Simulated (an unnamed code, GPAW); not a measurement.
# ZrBr (model structure): what the settings do to the optical spectrum, part 2 of 2

Aim: to see which settings the spectrum of ZrBr (model structure) depends on. The cell was made here by substitution or stacking, whether or not such a phase is known. The cell is first relaxed with the unnamed code.

GPAW 26.7.0; DFT, LDA, plane-wave PAW (GPAW data sets), scalar-relativistic, RPA, optical limit.

So far. Step 3 (Ground state): There are states at the Fermi level within the smearing, so the occupations stay smeared and the carriers get a Drude term. Step 6 (Carrier damping, 0.4 eV): The strongest peak stays at 2.95 eV.

## Step 7: Tetrahedron sum

Tetrahedron integration interpolates energies linearly between mesh points.

df.py reads:

```python
from gpaw.response.df import DielectricFunction

df = DielectricFunction('full.gpw', frequencies={'type': 'nonlinear', 'domega0': 0.03, 'omega2': 8},
                        ecut=50,
                        eta=0.2,
                        nbands=62,
                        truncation='2D',
                        integrationmode='tetrahedron integration',
                        rate=0.03,
                        txt='df.txt')
for direction in ['x']:
    df.get_polarizability(xc='RPA', direction=direction, filename=f'df_{direction}.csv')
```

On the command line:

```
$ OMP_NUM_THREADS=1 python df.py
```

Numbers of over 12 decimals in the logs are rounded to 6 here.

Output:

```text
Using integrator: TetrahedronIntegrator
NonLinearFrequencyDescriptor(from 0.000 to 69.002 eV, 504 points)
Nonperiodic BCs:  [False False  True]
Using integrator: TetrahedronIntegrator
NonLinearFrequencyDescriptor(from 0.000 to 69.002 eV, 504 points)
Nonperiodic BCs:  [False False  True]
Using integrator: TetrahedronIntegrator

Calculating chi0 body with:
    Ground state adapter containing:
    Number of spins: 1
    Number of kpoints: 900
    Number of irreducible kpoints: 91
    Number of completely occupied states: 18
    Number of partially occupied states: 21

[...]
In total 12 allowed symmetries.

91 groups of equivalent kpoints. 89.888889% reduction.

Calculating drude chi0 with:
    Number of frequency points:504
    Plasma frequency decay rate: 0.03 eV

    Ground state adapter containing:
    Number of spins: 1
    Number of kpoints: 900
    Number of irreducible kpoints: 91
    Number of completely occupied states: 18
    Number of partially occupied states: 21

Symmetries of q_c:
    Direct symmetries (Uq -> q): 12
    Indirect symmetries (TUq -> q): 0
In total 12 allowed symmetries.

91 groups of equivalent kpoints. 89.888889% reduction.

Plasma frequency:
[[0.67+0.j 0.  +0.j 0.  +0.j]
 [0.  +0.j 0.67+0.j 0.  +0.j]
 [0.  +0.j 0.  -0.j 0.  +0.j]]
```

Numbers from this step:

- strongest absorbance peak: 5.186 eV
- peak absorbance: 15.31 %

The tetrahedron sum gives smoother curves; where it departs from the point sum, at least one of the two isn't converged on this mesh.

The runs together. Absorbance of the free sheet against photon energy; read off at these points:

```
photon energy (eV)  base run (%)  tetrahedron sum (%)
              0.50          2.04                 2.06
              1.00          3.27                 3.44
              1.50          4.81                 5.02
              2.00          5.75                 5.88
              2.50          8.90                 8.85
              2.94          15.3                 14.9
              3.00          15.2                 14.8
              3.50          9.67                 9.56
              4.00          9.38                 9.12
              4.50          14.4                 14.3
              5.00          14.6                 14.9
              5.17          14.7                 15.3
              5.50          13.2                 13.5
              6.00          12.3                 12.4
              6.28          13.3                 13.0
              6.50          12.9                 12.7
              7.00          11.7                 11.5
              7.50          9.64                 9.65
              8.00          10.1                 10.2
              8.50          10.9                 11.0
              9.00          12.1                 12.1
              9.50          12.8                 13.0
             10.00          12.0                 12.0
             10.50          13.1                 13.1
             11.00          12.5                 12.7
             11.50          11.0                 10.9
             12.00          10.5                 10.5
             12.50          9.70                 9.60
             13.00          9.66                 9.76
             13.50          10.1                 10.2
             14.00          9.93                 10.1
             14.50          9.73                 9.84
             15.00          8.51                 8.54
             15.50          7.36                 7.38
             16.00          7.42                 7.35
```

The strongest peak, at 2.95 eV before, now lies at 5.19 eV (another peak of like height takes the lead).

## Step 8: Fewer bands

How many empty bands does the window need?

df.py, as its differences from that of step 7:

```diff
@@ -5,5 +5,4 @@
                         eta=0.2,
-                        nbands=62,
+                        nbands=33,
                         truncation='2D',
-                        integrationmode='tetrahedron integration',
                         rate=0.03,
```

On the command line:

```
$ OMP_NUM_THREADS=1 python df.py
```

Output:

```text
Using integrator: PointIntegrator
NonLinearFrequencyDescriptor(from 0.000 to 58.017 eV, 484 points)
Nonperiodic BCs:  [False False  True]
Using integrator: PointIntegrator
NonLinearFrequencyDescriptor(from 0.000 to 58.017 eV, 484 points)
Nonperiodic BCs:  [False False  True]
Using integrator: PointIntegrator

Calculating chi0 body with:
    Ground state adapter containing:
    Number of spins: 1
    Number of kpoints: 900
    Number of irreducible kpoints: 91
    Number of completely occupied states: 18
    Number of partially occupied states: 21

[...]
Integral kind: spectral function wings

Calculating drude chi0 with:
    Number of frequency points:484
    Plasma frequency decay rate: 0.03 eV

    Ground state adapter containing:
    Number of spins: 1
    Number of kpoints: 900
    Number of irreducible kpoints: 91
    Number of completely occupied states: 18
    Number of partially occupied states: 21

Symmetries of q_c:
    Direct symmetries (Uq -> q): 12
    Indirect symmetries (TUq -> q): 0
In total 12 allowed symmetries.

91 groups of equivalent kpoints. 89.888889% reduction.

Integral kind: intraband
Plasma frequency:
[[0.77+0.j 0.  +0.j 0.  +0.j]
 [0.  +0.j 0.77+0.j 0.  -0.j]
 [0.  +0.j 0.  +0.j 0.  +0.j]]
```

Read-outs, printed or worked out from the files:

- strongest absorbance peak: 2.954 eV
- peak absorbance: 15.30 %

The runs together. Absorbance of the free sheet against photon energy; read off at these points:

```
photon energy (eV)  base run (%)  fewer bands (%)
              0.50          2.04             2.04
              1.00          3.27             3.26
              1.50          4.81             4.80
              2.00          5.75             5.74
              2.50          8.90             8.90
              2.94          15.3             15.3
              3.00          15.2             15.2
              3.50          9.67             9.79
              4.00          9.38             9.47
              4.50          14.4             14.7
              5.00          14.6             14.9
              5.17          14.7             15.0
              5.50          13.2             13.5
              6.00          12.3                -
              6.28          13.3                -
              6.50          12.9                -
              7.00          11.7                -
              7.50          9.64                -
              8.00          10.1                -
              8.50          10.9                -
              9.00          12.1                -
              9.50          12.8                -
             10.00          12.0                -
             10.50          13.1                -
             11.00          12.5                -
             11.50          11.0                -
             12.00          10.5                -
             12.50          9.70                -
             13.00          9.66                -
             13.50          10.1                -
             14.00          9.93                -
             14.50          9.73                -
             15.00          8.51                -
             15.50          7.36                -
             16.00          7.42                -
```

The strongest peak stays at 2.95 eV.

## Step 9: What came out

* strongest absorbance peak: 2.95 eV
* peak absorbance: 15.3 %

In the base run the highest peak of the absorbance, the carriers’ rise at the lowest energies apart, is 15.3 % of normally incident light, at 2.95 eV (E ∥ x, up to 16 eV). The carriers' damping of 0.03 eV is typed, not computed; it shapes the response at the lowest energies. The run has no spin polarisation; magnetic order or correlation, untested here, could change the spectrum. The sum runs over mesh points, so small or evenly spaced maxima can still be ripples of the mesh. The curves end at 16 eV, about where the summed bands run out. GPAW gives the polarisability directly, with the Coulomb interaction cut off across the sheet. In this version of GPAW the matrix elements of the optical limit are incomplete, which can lower ε − 1 by up to a tenth where first-row anions or d states rule, and shift it by more in d metals. GPAW's carrier term has the form −ωp²/(ω + i·rate)², which damps like twice the rate and fails at low energy, so the curves leave the lowest energies out.

[Machine, clock and banner lines and Python warnings are left out of the logs.]

[Logs are printed without paths, hosts, clocks, repeated set-up lines and the standing remarks that a program may print on its own settings, such as how far it seeks lower states.]

[Hosts, paths, dates, database ids (printed as entryN), source tags and the programs' standing remarks are cut or masked in the printed files.]
